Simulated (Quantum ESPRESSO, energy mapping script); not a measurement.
# NiI2: J from the energies of magnetic orders, part 2 of 3

Aim: the exchange couplings of NiI2 from the energies of a few collinear orders, and the ordering temperature that they give.

PBE with U = 6 eV on Ni d, ortho-atomic projectors; plane waves, U on orthogonalised atomic orbitals unless named otherwise, collinear spin, no spin–orbit coupling.

So far. Step 3 (Parallel start in cell A (6 atoms)): The run ends ferromagnetic.

The database entry behind the starting cell differs from later determinations by our own check (an axis about 0.9 % short against later determinations), so it need not match the best structure at ambient conditions.

### Step 4. Order 2: compensated +−, cell A of 6 atoms

Level of this step: PBE with U = 6 eV on Ni d, ortho-atomic projectors, GBRV potentials (Quantum ESPRESSO).

This order reverses 4 of the 6 neighbours at 3.89 Å, 4 of the 6 neighbours at 6.74 Å and 4 of the 6 neighbours at 6.92 Å, counted for an average magnetic atom.

Contents of pw.in:

```
&control
  calculation = 'scf'
  prefix = 'pw'
  outdir = './tmp/'
  pseudo_dir = './pseudo/'
  verbosity = 'low'
/
&system
  ibrav = 0
  nat = 6
  ntyp = 3
  ecutwfc = 45
  ecutrho = 360
  nbnd = 45
  occupations = 'smearing'
  smearing = 'fd'
  degauss = 0.00367493
  nspin = 2
  starting_magnetization(1) = 0.1111
  starting_magnetization(2) = -0.1111
/
&electrons
  conv_thr = 1.5e-08
  electron_maxstep = 120
  mixing_beta = 0.3
  mixing_mode = 'plain'
/
ATOMIC_SPECIES
  Ni1 58.6934 Ni.upf
  Ni2 58.6934 Ni.upf
  I 126.9045 I.upf
CELL_PARAMETERS angstrom
  -1.94600000 3.37057087 0.00000000
  -5.83800000 -3.37057087 0.00000000
  1.94600000 1.12352362 6.54466667
ATOMIC_POSITIONS crystal
  Ni1 0.50000000 0.50000000 0.00000000
  Ni2 0.00000000 0.00000000 0.00000000
  I 0.50000000 0.75000000 0.75000000
  I 0.00000000 0.25000000 0.75000000
  I 0.50000000 0.25000000 0.25000000
  I 0.00000000 0.75000000 0.25000000
K_POINTS automatic
  6 4 4 0 0 0
HUBBARD {ortho-atomic}
U Ni1-3d 6
U Ni2-3d 6
```

Run with:

```sh
$ OMP_NUM_THREADS=1 mpirun -n 8 pw.x -nk 8 -in pw.in > pw.out
```

What it wrote:

```text
[banner, memory and clock lines left out]
Program PWSCF v.7.5 starts
[...]
unit-cell volume          =    1158.7518 (a.u.)^3
     number of atoms/cell      =            6
[...]
number of electrons       =        64.00
     number of Kohn-Sham states=           45
     kinetic-energy cutoff     =      45.0000  Ry
     charge density cutoff     =     360.0000  Ry
     scf convergence threshold =      1.5E-08
[...]
Exchange-correlation= SLA  PW   PBE  PBE
[...]
Hubbard projectors: ortho-atomic
     Hubbard parameters of DFT+U (Dudarev formulation) in eV:
[...]
atomic species   magnetization
[...]
4 Sym. Ops., with inversion, found
[...]
number of k points=    40  Fermi-Dirac smearing, width (Ry)=  0.0037
[...]
Number of occupied Hubbard levels =   16.0000
     Atomic wfc used for Hubbard projectors are orthogonalized
[...]
iteration #  1     ecut=    45.00 Ry     beta= 0.30
[...]
Number of occupied Hubbard levels =    7.7912
     total energy              =    -931.78764818 Ry
     estimated scf accuracy    <      49.57705199 Ry
     total magnetization       =     0.00 Bohr mag/cell
     absolute magnetization    =     6.80 Bohr mag/cell
     iteration #  2     ecut=    45.00 Ry     beta= 0.30
[...]
total energy              =    -946.46056502 Ry
     estimated scf accuracy    <      36.88591351 Ry
     total magnetization       =    -0.00 Bohr mag/cell
     absolute magnetization    =     0.41 Bohr mag/cell
     iteration #  3     ecut=    45.00 Ry     beta= 0.30
[...]
total energy              =    -947.48337799 Ry
     estimated scf accuracy    <       7.28782524 Ry
     total magnetization       =    -0.00 Bohr mag/cell
     absolute magnetization    =     0.89 Bohr mag/cell
[...]
total energy              =    -948.95719017 Ry
[...]
iteration # 18     ecut=    45.00 Ry     beta= 0.30
[...]
total energy              =    -948.95719029 Ry
     estimated scf accuracy    <       0.00000002 Ry
     total magnetization       =    -0.00 Bohr mag/cell
     absolute magnetization    =     3.75 Bohr mag/cell
     iteration # 19     ecut=    45.00 Ry     beta= 0.30
[...]
Magnetic moment per site  (integrated on atomic sphere of radius R)
     atom   1 (R=0.295)  charge= 16.8194  magn=  1.5583
     atom   2 (R=0.295)  charge= 16.8196  magn= -1.5583
[...]
k =-0.2083 0.0722 0.1982 (  5909 PWs)   bands (ev):
[...]
k =-0.2083 0.0722-0.2478 (  5907 PWs)   bands (ev):
[...]
k =-0.2083 0.0722-0.0991 (  5892 PWs)   bands (ev):
[...]
k = 0.1667 0.2887-0.0991 (  5890 PWs)   bands (ev):
[...]
k = 0.1667 0.2887 0.0496 (  5899 PWs)   bands (ev):
[...]
k = 0.1667 0.2887-0.3965 (  5894 PWs)   bands (ev):
[...]
k =-0.1667 0.2887 0.0000 (  5910 PWs)   bands (ev):
[...]
k =-0.1667 0.2887 0.1487 (  5902 PWs)   bands (ev):
[...]
k =-0.1667 0.2887-0.2973 (  5912 PWs)   bands (ev):
[...]
k =-0.2917 0.2165 0.0496 (  5924 PWs)   bands (ev):
[...]
k =-0.2917 0.2165 0.1982 (  5908 PWs)   bands (ev):
[...]
k =-0.2917 0.2165-0.2478 (  5919 PWs)   bands (ev):
[...]
k =-0.2917 0.2165-0.0991 (  5905 PWs)   bands (ev):
[...]
k = 0.0833 0.4330-0.0991 (  5908 PWs)   bands (ev):
[...]
k = 0.0833 0.4330 0.0496 (  5919 PWs)   bands (ev):
[...]
k = 0.0833 0.4330-0.3965 (  5920 PWs)   bands (ev):
[...]
k = 0.2500-0.4330-0.0000 (  5916 PWs)   bands (ev):
[...]
k = 0.2500-0.4330 0.1487 (  5918 PWs)   bands (ev):
[...]
k = 0.2500-0.4330-0.2973 (  5912 PWs)   bands (ev):
[...]
k = 0.1250-0.5052 0.0496 (  5908 PWs)   bands (ev):
[...]
k = 0.1250-0.5052 0.1982 (  5916 PWs)   bands (ev):
[...]
k = 0.1250-0.5052-0.2478 (  5910 PWs)   bands (ev):
[...]
k = 0.1250-0.5052-0.0991 (  5906 PWs)   bands (ev):
[...]
k = 0.5000-0.2887-0.0991 (  5896 PWs)   bands (ev):
[...]
k = 0.5000-0.2887 0.0496 (  5910 PWs)   bands (ev):
[...]
12.4717  12.5149  13.5278  13.5745  16.2808
          k = 0.5000-0.2887-0.3965 (  5912 PWs)   bands (ev):
[...]
4.2022   4.2159   4.3506   4.3671   4.8319   4.8492   5.9585   5.9890
     8.0034   8.0316   8.5279   8.7014  10.9887  11.0098  11.6289  11.6300
    12.8123  12.9042  13.0387  13.0800  15.5099
     the Fermi energy is     6.7595 ev
!    total energy              =    -948.95719034 Ry
     estimated scf accuracy    <          9.3E-09 Ry
     smearing contrib. (-TS)   =      -0.00000004 Ry
     internal energy E=F+TS    =    -948.95719030 Ry
     The total energy is F=E-TS. E is the sum of the following terms:
     one-electron contribution =    -754.12088847 Ry
     hartree contribution      =     399.72750180 Ry
     xc contribution           =    -264.78641932 Ry
     ewald contribution        =    -329.96013228 Ry
     Hubbard energy            =       0.18274797 Ry
     total magnetization       =     0.00 Bohr mag/cell
     absolute magnetization    =     3.75 Bohr mag/cell
     convergence has been achieved in  19 iterations
```

The job ended after 85 s (8 MPI ranks of AMD EPYC 7B13 (Zen 3), shared host; peak memory 1.9 GiB).

Spin moment in the sphere by atom:

| atom | spin moment in the sphere (μB) |
| --- | --- |
| Ni1 | 1.56 |
| Ni2 | -1.56 |
| I3 | -0.05 |
| I4 | 0.05 |
| I5 | -0.05 |
| I6 | 0.05 |

The run ends antiferromagnetic, 7.27 meV a magnetic atom above the parallel order of its cell.

### Step 5. Parallel start in cell B (9 atoms)

The parallel order again, as the reference for this cell.

Contents of pw.in:

```
&control
  calculation = 'scf'
  prefix = 'pw'
  outdir = './tmp/'
  pseudo_dir = './pseudo/'
  verbosity = 'low'
/
&system
  ibrav = 0
  nat = 9
  ntyp = 2
  ecutwfc = 45
  ecutrho = 360
  nbnd = 68
  occupations = 'smearing'
  smearing = 'fd'
  degauss = 0.00367493
  nspin = 2
  starting_magnetization(1) = 0.1111
/
&electrons
  conv_thr = 2.2e-08
  electron_maxstep = 120
  mixing_beta = 0.3
  mixing_mode = 'plain'
/
ATOMIC_SPECIES
  Ni 58.6934 Ni.upf
  I 126.9045 I.upf
CELL_PARAMETERS angstrom
  -5.83800000 -3.37057087 0.00000000
  -5.83800000 3.37057087 0.00000000
  -1.94600000 -1.12352362 -6.54466667
ATOMIC_POSITIONS crystal
  Ni 0.66666667 0.66666667 0.00000000
  Ni 0.33333333 0.33333333 0.00000000
  Ni 0.00000000 0.00000000 0.00000000
  I 0.91666667 0.66666667 0.25000000
  I 0.58333333 0.33333333 0.25000000
  I 0.25000000 0.00000000 0.25000000
  I 0.41666667 0.66666667 0.75000000
  I 0.08333333 0.33333333 0.75000000
  I 0.75000000 0.00000000 0.75000000
K_POINTS automatic
  4 4 4 0 0 0
HUBBARD {ortho-atomic}
U Ni-3d 6
```

What it wrote:

```text
[banner, memory and clock lines left out]
Program PWSCF v.7.5 starts
[...]
unit-cell volume          =    1738.1277 (a.u.)^3
     number of atoms/cell      =            9
[...]
number of electrons       =        96.00
     number of Kohn-Sham states=           68
     kinetic-energy cutoff     =      45.0000  Ry
     charge density cutoff     =     360.0000  Ry
[...]
The total energy is F=E-TS. E is the sum of the following terms:
     one-electron contribution =   -1131.24661511 Ry
     hartree contribution      =     599.65871296 Ry
     xc contribution           =    -397.18519838 Ry
     ewald contribution        =    -494.94019843 Ry
     Hubbard energy            =       0.27571512 Ry
     total magnetization       =     6.00 Bohr mag/cell
     absolute magnetization    =     6.18 Bohr mag/cell
     convergence has been achieved in  19 iterations
[key lines of the parts left out:]
!    total energy              =   -1423.43758400 Ry
the Fermi energy is     6.7886 ev
```

The job ended after 2.1 min (8 MPI ranks; peak memory 2.7 GiB).

The run ends ferromagnetic. For each magnetic atom its energy differs from the parallel run of the first cell by -0.88 meV, an error that one common reference would have brought in.

### Step 6. Uncompensated ++− start in cell B (9 atoms)

This order reverses 4 of the 6 neighbours at 3.89 Å, 0 of the 6 neighbours at 6.74 Å and 2.67 of the 6 neighbours at 6.92 Å, counted for an average magnetic atom.

pw.in, as its differences from that of step 5:

```diff
@@ -10,6 +10,6 @@
   nat = 9
-  ntyp = 2
+  ntyp = 3
   ecutwfc = 45
   ecutrho = 360
-  nbnd = 68
+  nbnd = 66
   occupations = 'smearing'
@@ -19,2 +19,3 @@
   starting_magnetization(1) = 0.1111
+  starting_magnetization(2) = -0.1111
 /
@@ -27,3 +28,4 @@
 ATOMIC_SPECIES
-  Ni 58.6934 Ni.upf
+  Ni1 58.6934 Ni.upf
+  Ni2 58.6934 Ni.upf
   I 126.9045 I.upf
@@ -34,5 +36,5 @@
 ATOMIC_POSITIONS crystal
-  Ni 0.66666667 0.66666667 0.00000000
-  Ni 0.33333333 0.33333333 0.00000000
-  Ni 0.00000000 0.00000000 0.00000000
+  Ni1 0.66666667 0.66666667 0.00000000
+  Ni1 0.33333333 0.33333333 0.00000000
+  Ni2 0.00000000 0.00000000 0.00000000
   I 0.91666667 0.66666667 0.25000000
@@ -46,2 +48,3 @@
 HUBBARD {ortho-atomic}
-U Ni-3d 6
+U Ni1-3d 6
+U Ni2-3d 6
```

What it wrote:

```text
[banner, memory and clock lines left out]
Program PWSCF v.7.5 starts
[...]
unit-cell volume          =    1738.1277 (a.u.)^3
     number of atoms/cell      =            9
[...]
number of electrons       =        96.00
     number of Kohn-Sham states=           66
     kinetic-energy cutoff     =      45.0000  Ry
     charge density cutoff     =     360.0000  Ry
[...]
The total energy is F=E-TS. E is the sum of the following terms:
     one-electron contribution =   -1131.32348602 Ry
     hartree contribution      =     599.72697657 Ry
     xc contribution           =    -397.17955559 Ry
     ewald contribution        =    -494.94019843 Ry
     Hubbard energy            =       0.27784347 Ry
     total magnetization       =     2.00 Bohr mag/cell
     absolute magnetization    =     5.57 Bohr mag/cell
     convergence has been achieved in  20 iterations
[key lines of the parts left out:]
!    total energy              =   -1423.43842001 Ry
the Fermi energy is     6.7923 ev
```

Run time: 2.6 min. Hardware: 8 MPI ranks; peak memory 2.9 GiB.

The run ends ferrimagnetic, 3.79 meV a magnetic atom below the parallel order of its cell.

### Step 7. Run 5 (parallel; cell C, 6 atoms)

A new cell needs its own zero of energy.

Contents of pw.in:

```
&control
  calculation = 'scf'
  prefix = 'pw'
  outdir = './tmp/'
  pseudo_dir = './pseudo/'
  verbosity = 'low'
/
&system
  ibrav = 0
  nat = 6
  ntyp = 2
  ecutwfc = 45
  ecutrho = 360
  nbnd = 47
  occupations = 'smearing'
  smearing = 'fd'
  degauss = 0.00367493
  nspin = 2
  starting_magnetization(1) = 0.1111
/
&electrons
  conv_thr = 1.5e-08
  electron_maxstep = 120
  mixing_beta = 0.3
  mixing_mode = 'plain'
/
ATOMIC_SPECIES
  Ni 58.6934 Ni.upf
  I 126.9045 I.upf
CELL_PARAMETERS angstrom
  1.94600000 -3.37057087 0.00000000
  3.89200000 0.00000000 0.00000000
  1.94600000 -1.12352362 13.08933333
ATOMIC_POSITIONS crystal
  Ni 0.00000000 0.00000000 0.00000000
  Ni 0.50000000 0.50000000 0.50000000
  I 0.87500000 0.87500000 0.37500000
  I 0.37500000 0.37500000 0.87500000
  I 0.62500000 0.62500000 0.12500000
  I 0.12500000 0.12500000 0.62500000
K_POINTS automatic
  6 6 6 0 0 0
HUBBARD {ortho-atomic}
U Ni-3d 6
```

What it wrote:

```text
[banner, memory and clock lines left out]
Program PWSCF v.7.5 starts
[...]
unit-cell volume          =    1158.7518 (a.u.)^3
     number of atoms/cell      =            6
[...]
number of electrons       =        64.00
     number of Kohn-Sham states=           47
     kinetic-energy cutoff     =      45.0000  Ry
     charge density cutoff     =     360.0000  Ry
[...]
The total energy is F=E-TS. E is the sum of the following terms:
     one-electron contribution =    -754.15765421 Ry
     hartree contribution      =     399.76698106 Ry
     xc contribution           =    -264.79091622 Ry
     ewald contribution        =    -329.96013245 Ry
     Hubbard energy            =       0.18371413 Ry
     total magnetization       =     4.00 Bohr mag/cell
     absolute magnetization    =     4.12 Bohr mag/cell
     convergence has been achieved in  18 iterations
[key lines of the parts left out:]
!    total energy              =    -948.95800783 Ry
the Fermi energy is     6.8233 ev
```

Wall time 75 s (8 MPI ranks); peak memory 1.9 GiB.

The run ends ferromagnetic. For each magnetic atom its energy differs from the parallel run of the first cell by 1.71 meV, an error that one common reference would have brought in.

### Step 8. Order 6: compensated +−, cell C of 6 atoms

This order reverses 0 of the 6 neighbours at 3.89 Å, 0 of the 6 neighbours at 6.74 Å and 6 of the 6 neighbours at 6.92 Å, counted for an average magnetic atom.

pw.in, as its differences from that of step 7:

```diff
@@ -10,6 +10,6 @@
   nat = 6
-  ntyp = 2
+  ntyp = 3
   ecutwfc = 45
   ecutrho = 360
-  nbnd = 47
+  nbnd = 45
   occupations = 'smearing'
@@ -19,2 +19,3 @@
   starting_magnetization(1) = 0.1111
+  starting_magnetization(2) = -0.1111
 /
@@ -27,3 +28,4 @@
 ATOMIC_SPECIES
-  Ni 58.6934 Ni.upf
+  Ni1 58.6934 Ni.upf
+  Ni2 58.6934 Ni.upf
   I 126.9045 I.upf
@@ -34,4 +36,4 @@
 ATOMIC_POSITIONS crystal
-  Ni 0.00000000 0.00000000 0.00000000
-  Ni 0.50000000 0.50000000 0.50000000
+  Ni1 0.00000000 0.00000000 0.00000000
+  Ni2 0.50000000 0.50000000 0.50000000
   I 0.87500000 0.87500000 0.37500000
@@ -43,2 +45,3 @@
 HUBBARD {ortho-atomic}
-U Ni-3d 6
+U Ni1-3d 6
+U Ni2-3d 6
```

What it wrote:

```text
[banner, memory and clock lines left out]
Program PWSCF v.7.5 starts
[...]
unit-cell volume          =    1158.7518 (a.u.)^3
     number of atoms/cell      =            6
[...]
number of electrons       =        64.00
     number of Kohn-Sham states=           45
     kinetic-energy cutoff     =      45.0000  Ry
     charge density cutoff     =     360.0000  Ry
[...]
The total energy is F=E-TS. E is the sum of the following terms:
     one-electron contribution =    -754.25734790 Ry
     hartree contribution      =     399.86244428 Ry
     xc contribution           =    -264.79091260 Ry
     ewald contribution        =    -329.96013245 Ry
     Hubbard energy            =       0.18631582 Ry
     total magnetization       =    -0.00 Bohr mag/cell
     absolute magnetization    =     4.04 Bohr mag/cell
     convergence has been achieved in  20 iterations
[key lines of the parts left out:]
!    total energy              =    -948.95963289 Ry
the Fermi energy is     6.8433 ev
```

Wall time 83 s (8 MPI ranks); peak memory 2 GiB.

The run ends antiferromagnetic, 11.06 meV a magnetic atom below the parallel order of its cell.

### Step 9. Run 7 (parallel; cell D, 6 atoms)

The parallel order again, as the reference for this cell.

This run holds the same structure in another cell (b 3.892 → 6.741 Å, c 13.281 → 6.920 Å, α 81.6 → 99.3°, β 81.6 → 106.3°, γ 60.0 → 90.0°).

Contents of pw.in:

```
&control
  calculation = 'scf'
  prefix = 'pw'
  outdir = './tmp/'
  pseudo_dir = './pseudo/'
  verbosity = 'low'
/
&system
  ibrav = 0
  nat = 6
  ntyp = 2
  ecutwfc = 45
  ecutrho = 360
  nbnd = 47
  occupations = 'smearing'
  smearing = 'fd'
  degauss = 0.00367493
  nspin = 2
  starting_magnetization(1) = 0.1111
/
&electrons
  conv_thr = 1.5e-08
  electron_maxstep = 120
  mixing_beta = 0.3
  mixing_mode = 'plain'
/
ATOMIC_SPECIES
  Ni 58.6934 Ni.upf
  I 126.9045 I.upf
CELL_PARAMETERS angstrom
  -3.89200000 0.00000000 0.00000000
  0.00000000 6.74114174 0.00000000
  1.94600000 -1.12352362 -6.54466667
ATOMIC_POSITIONS crystal
  Ni 0.00000000 0.00000000 0.00000000
  Ni 0.50000000 0.50000000 0.00000000
  I 0.62500000 0.87500000 0.25000000
  I 0.12500000 0.37500000 0.25000000
  I 0.87500000 0.62500000 0.75000000
  I 0.37500000 0.12500000 0.75000000
K_POINTS automatic
  6 3 6 0 0 0
HUBBARD {ortho-atomic}
U Ni-3d 6
```

What it wrote:

```text
[banner, memory and clock lines left out]
Program PWSCF v.7.5 starts
[...]
unit-cell volume          =    1158.7518 (a.u.)^3
     number of atoms/cell      =            6
[...]
number of electrons       =        64.00
     number of Kohn-Sham states=           47
     kinetic-energy cutoff     =      45.0000  Ry
     charge density cutoff     =     360.0000  Ry
[...]
The total energy is F=E-TS. E is the sum of the following terms:
     one-electron contribution =    -754.16371438 Ry
     hartree contribution      =     399.77220528 Ry
     xc contribution           =    -264.79044711 Ry
     ewald contribution        =    -329.96013228 Ry
     Hubbard energy            =       0.18383410 Ry
     total magnetization       =     4.00 Bohr mag/cell
     absolute magnetization    =     4.12 Bohr mag/cell
     convergence has been achieved in  19 iterations
[key lines of the parts left out:]
!    total energy              =    -948.95825452 Ry
the Fermi energy is     6.8028 ev
```

Run time: 77 s. Hardware: 8 MPI ranks; peak memory 1.9 GiB.

The run ends ferromagnetic. For each magnetic atom its energy differs from the parallel run of the first cell by 0.03 meV, an error that one common reference would have brought in.

### Step 10. Order 8: compensated +−, cell D of 6 atoms

This order reverses 4 of the 6 neighbours at 3.89 Å, 4 of the 6 neighbours at 6.74 Å and 2 of the 6 neighbours at 6.92 Å, counted for an average magnetic atom.

pw.in, as its differences from that of step 9:

```diff
@@ -10,6 +10,6 @@
   nat = 6
-  ntyp = 2
+  ntyp = 3
   ecutwfc = 45
   ecutrho = 360
-  nbnd = 47
+  nbnd = 45
   occupations = 'smearing'
@@ -19,2 +19,3 @@
   starting_magnetization(1) = 0.1111
+  starting_magnetization(2) = -0.1111
 /
@@ -27,3 +28,4 @@
 ATOMIC_SPECIES
-  Ni 58.6934 Ni.upf
+  Ni1 58.6934 Ni.upf
+  Ni2 58.6934 Ni.upf
   I 126.9045 I.upf
@@ -34,4 +36,4 @@
 ATOMIC_POSITIONS crystal
-  Ni 0.00000000 0.00000000 0.00000000
-  Ni 0.50000000 0.50000000 0.00000000
+  Ni1 0.00000000 0.00000000 0.00000000
+  Ni2 0.50000000 0.50000000 0.00000000
   I 0.62500000 0.87500000 0.25000000
@@ -43,2 +45,3 @@
 HUBBARD {ortho-atomic}
-U Ni-3d 6
+U Ni1-3d 6
+U Ni2-3d 6
```

What it wrote:

```text
[banner, memory and clock lines left out]
Program PWSCF v.7.5 starts
[...]
unit-cell volume          =    1158.7518 (a.u.)^3
     number of atoms/cell      =            6
[...]
number of electrons       =        64.00
     number of Kohn-Sham states=           45
     kinetic-energy cutoff     =      45.0000  Ry
     charge density cutoff     =     360.0000  Ry
[...]
The total energy is F=E-TS. E is the sum of the following terms:
     one-electron contribution =    -754.18356582 Ry
     hartree contribution      =     399.78745582 Ry
     xc contribution           =    -264.78648946 Ry
     ewald contribution        =    -329.96013228 Ry
     Hubbard energy            =       0.18448058 Ry
     total magnetization       =     0.00 Bohr mag/cell
     absolute magnetization    =     3.72 Bohr mag/cell
     convergence has been achieved in  22 iterations
[key lines of the parts left out:]
!    total energy              =    -948.95825119 Ry
the Fermi energy is     6.8229 ev
```

Elapsed: 92 s, on 8 MPI ranks; peak memory 2 GiB.

The run ends antiferromagnetic, 0.02 meV a magnetic atom above the parallel order of its cell.

(Part 2 of 3 ends here.)

[Logs and program files are shortened in this print: banners, set-up blocks, solver, clock and traceback lines can be left out without a mark of their own.]

[Logs are printed without paths, hosts, clocks, repeated set-up lines and the standing remarks that a program may print on its own settings, such as how far it seeks lower states.]

[Hosts, paths, dates, database ids (printed as entryN), source tags and the programs' standing remarks are cut or masked in the printed files.]

[Where a cell is said to come from a database of computed structures, the database is the Materials Project.]
